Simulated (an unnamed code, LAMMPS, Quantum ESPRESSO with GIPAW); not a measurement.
# Melt-quench, DFT and GIPAW on a model aluminoborate glass, part 2 of 2

LAMMPS, the unnamed code and Quantum ESPRESSO with GIPAW; PBE.

So far. Step 3 (Electric field gradients): The largest coupling is 7.2 MHz, on O27 (bridging B-O-B).

### 6. Sites, surroundings and shifts (continued)

Gathered by surroundings (P_Q = |C_Q| (1 + η²/3)^½):

```
nucleus      surroundings  atoms  scale  mean (ppm)     range (ppm)  mean P_Q (MHz)
   27Al             Al[4]      2  δ_iso        65.3    62.3 to 68.3            5.51
    11B              B[3]      5  δ_iso        15.0    12.9 to 19.1            2.54
    11B              B[4]      3  δ_iso        -0.5     -1.6 to 1.2            0.65
    7Li             Li[4]      3  δ_iso        0.20    0.17 to 0.26           0.265
    7Li             Li[5]      1  δ_iso       -0.53               -           0.173
    17O  non-bridging B-O      3  σ_iso       131.2  119.9 to 142.6            4.44
    17O    bridging B-O-B      8  σ_iso       147.3  126.4 to 167.0            7.20
    17O   bridging Al-O-B      8  σ_iso       176.5  146.6 to 191.2            4.95
   43Ca             Ca[5]      1  σ_iso        1063               -            5.88
   43Ca             Ca[7]      1  σ_iso        1072               -            4.20
```

Simulated spectrum: 27Al fast MAS, 18.8 T (208.7 MHz), central transition to second order, lines broadened by 4 ppm; rigid lattice, with dipolar and J couplings and satellite transitions left out.

δ (ppm), intensity and a bar:
```
     84.7       0.00 
     83.4       0.00 
     82.0       0.00 
     80.7       0.00 
     79.3       0.01 
     78.0       0.01 
     76.6       0.01 
     75.3       0.01 
     74.0       0.01 
     72.6       0.02 #
     71.3       0.03 #
     69.9       0.08 ##
     68.6       0.17 #####
     67.2       0.32 #########
     65.9       0.47 ##############
     64.5       0.64 ###################
     63.2       0.79 ########################
     61.8       0.91 ###########################
     60.5       0.99 ##############################
     59.8       1.00 ##############################
     59.1       0.98 #############################
     57.8       0.80 ########################
     56.4       0.52 ################
     55.1       0.28 ########
     53.7       0.13 ####
     52.4       0.06 ##
     51.0       0.03 #
     49.7       0.02 #
     48.3       0.01 
     47.0       0.01 
     45.6       0.01 
     44.3       0.01 
     42.9       0.01 
     41.6       0.00 
     40.3       0.00 
     38.9       0.00 
     37.7       0.00
```

Well-separated maxima, weaker and overlapping ones left out (ppm: height): 59.8: 1.00.

Simulated spectrum: 11B fast MAS, 23.5 T (321.1 MHz), central transition to second order, lines broadened by 1.2 ppm; rigid lattice, with dipolar and J couplings and satellite transitions left out.

δ (ppm), intensity and a bar:
```
     24.4       0.00 
     23.5       0.00 
     22.6       0.00 
     21.7       0.00 
     20.8       0.00 
     19.9       0.01 
     19.0       0.09 ###
     18.1       0.24 #######
     17.7       0.25 #######
     17.2       0.24 #######
     16.3       0.18 ######
     15.3       0.19 ######
     14.4       0.44 #############
     13.5       0.55 ################
     12.6       0.66 ####################
     12.2       0.74 ######################
     11.7       0.68 ####################
     10.8       0.48 ##############
      9.9       0.16 #####
      9.0       0.04 #
      8.1       0.01 
      7.2       0.01 
      6.3       0.01 
      5.3       0.00 
      4.4       0.01 
      3.5       0.01 
      2.6       0.03 #
      1.7       0.29 #########
      1.2       0.53 ################
      0.8       0.43 #############
     -0.1       0.11 ###
     -1.0       0.70 #####################
     -1.5       1.00 ##############################
     -1.9       0.70 #####################
     -2.8       0.07 ##
     -3.8       0.02 #
     -4.7       0.01 
     -5.6       0.01 
     -6.5       0.00 
     -7.3       0.00
```

Well-separated maxima, weaker and overlapping ones left out (ppm: height): 17.7: 0.25, 12.2: 0.74, 1.2: 0.53, -1.5: 1.00.

### 7. Result

One setting is changed on the same model to see how far the values hang on it.

Mean and r.m.s. change of σ_iso (ppm) by element against the run above.

| run | Al mean | Al r.m.s. | B mean | B r.m.s. | Li mean | Li r.m.s. | O mean | O r.m.s. | Ca mean | Ca r.m.s. |
| --- | --- | --- | --- | --- | --- | --- | --- | --- | --- | --- |
| cutoff 45 Ry | +0.0 | 0.0 | -0.1 | 0.1 | +0.0 | 0.0 | -0.3 | 0.3 | -5.3 | 5.3 |

### 8. Beside measured glasses

The compositions differ from the model's, so these are comparisons of like units and no test of the model as a whole.

| nucleus | unit | quantity | model, mean | atoms | measured | in | source |
| --- | --- | --- | --- | --- | --- | --- | --- |
| 11B | B[4] | δ_iso | -0.5 ppm | 3 | 0 ppm | magnesium, lithium, and sodium aluminoborate glasses | “Structural Dependence of Chemical Durability in Modified Aluminoborate Glasses” (2018; arxiv:1805.05191) |

### 9. Summary of results

| Quantity | Value |
| --- | --- |
| non-bridging anions per network cation | 0.30 |
| share of four-coordinate boron | 3 of 8 |
| 27Al, Al with 4 neighbours | 2 atoms, mean δ_iso 65.3 ppm, mean P_Q 5.51 MHz |
| 11B, B with 3 neighbours | 5 atoms, mean δ_iso 15.0 ppm, mean P_Q 2.54 MHz |
| 11B, B with 4 neighbours | 3 atoms, mean δ_iso -0.5 ppm, mean P_Q 0.65 MHz |
| 7Li, Li with 4 neighbours | 3 atoms, mean δ_iso 0.20 ppm, mean P_Q 0.27 MHz |
| 7Li, Li with 5 neighbours | 1 atom, mean δ_iso -0.53 ppm, mean P_Q 0.17 MHz |
| 17O, non-bridging B-O | 3 atoms, mean σ_iso 131.2 ppm, mean P_Q 4.44 MHz |
| 17O, bridging B-O-B | 8 atoms, mean σ_iso 147.3 ppm, mean P_Q 7.20 MHz |
| 17O, bridging Al-O-B | 8 atoms, mean σ_iso 176.5 ppm, mean P_Q 4.95 MHz |
| 43Ca, Ca with 5 neighbours | 1 atom, mean σ_iso 1063 ppm, mean P_Q 5.88 MHz |
| 43Ca, Ca with 7 neighbours | 1 atom, mean σ_iso 1072 ppm, mean P_Q 4.20 MHz |

The 35 atoms fall into 10 classes of surroundings; 27Al covers δ_iso 62.3 to 68.3 ppm over Al[4]. Higher coordination shields B: the mean shift drops by 16 ppm for each further neighbour. Planar BO3 has the far larger coupling (P_Q 2.5 against 0.6 MHz), which broadens its line and pulls it towards the narrow BO4 line, the more so the weaker the magnet. Non-bridging oxygens have smaller couplings than bridging ones (mean P_Q 4.4 against 6.1 MHz), as their bonds to the modifiers are more ionic. Over the 5 sites of class B[3], δ_iso falls with the mean bridging angle, by 0.48 ppm for each degree (correlation -0.86; few points, so a rough guide). The cell shrank by 2.1 % in volume. With cutoff 45 Ry the shieldings of Ca move most, by 5.3 ppm r.m.s. The model's mean 11B shift in B[4] lies 0.5 ppm from the measured value. Not shown: 1 further run without a result: gipaw.x (a density cutoff of four times the waves' on PAW files) reached its time limit. A cell this small, quenched at 20 K/ps, samples local units but gives no reliable shares of them. Strain and the lack of motion tend to raise the couplings of tetrahedral and modifier sites above measured ones. The cell's shape was held, which leaves principal stresses that differ by up to 7.8 GPa. In tests on four oxide crystals this set-up gave field gradients 4 to 9 % above those of a second PAW code at oxygen, and 6 % below at Al in corundum. Semilocal functionals place the empty d states of Ca too low, which deshields neighbouring O and F too much. The response used a single k-point, (¼, ¼, ¼). In tests on three oxide cells of about 25 atoms that left errors of 1 to 3.5 ppm on Si and Al, under 1 ppm on B, Li and H and 5 to 12 ppm on O (r.m.s., against a shifted 2×2×2 mesh); other nuclei were not tested. Spans missed by up to 10 ppm on Si and Al and by tens of ppm on O, so none are given for anions.

Wall times in the study that this comes from, which may hold more runs than are used here (Li4Ca2Al2B8O19, 35 atoms), on shared hosts:

| program | run | level | k-mesh | cutoff | hardware | wall time |
| --- | --- | --- | --- | --- | --- | --- |
| unnamed code | cell relaxation | PBE | 1×1×1 | 420 eV | 4 threads of Arm Neoverse V1 | 29 s |
| unnamed code | SCF and fields at the nuclei | PBE | 2×2×2 | 420 eV | 2 threads of Intel Xeon at 2.30GHz | 13 s |

Each time is that of one step. Some steps read the files of earlier runs, which need not all be listed here.

[Logs are printed without paths, hosts, clocks, repeated set-up lines and the standing remarks that a program may print on its own settings, such as how far it seeks lower states.]

[Hosts, paths, dates, database ids (printed as entryN), source tags and the programs' standing remarks are cut or masked in the printed files.]

[Where a shifted k mesh is named, it is that of the shielding runs; field gradients and relaxations by the unnamed code can have run on the unshifted mesh.]

[This study's Quantum ESPRESSO runs used a patched development version (8.0dev).]
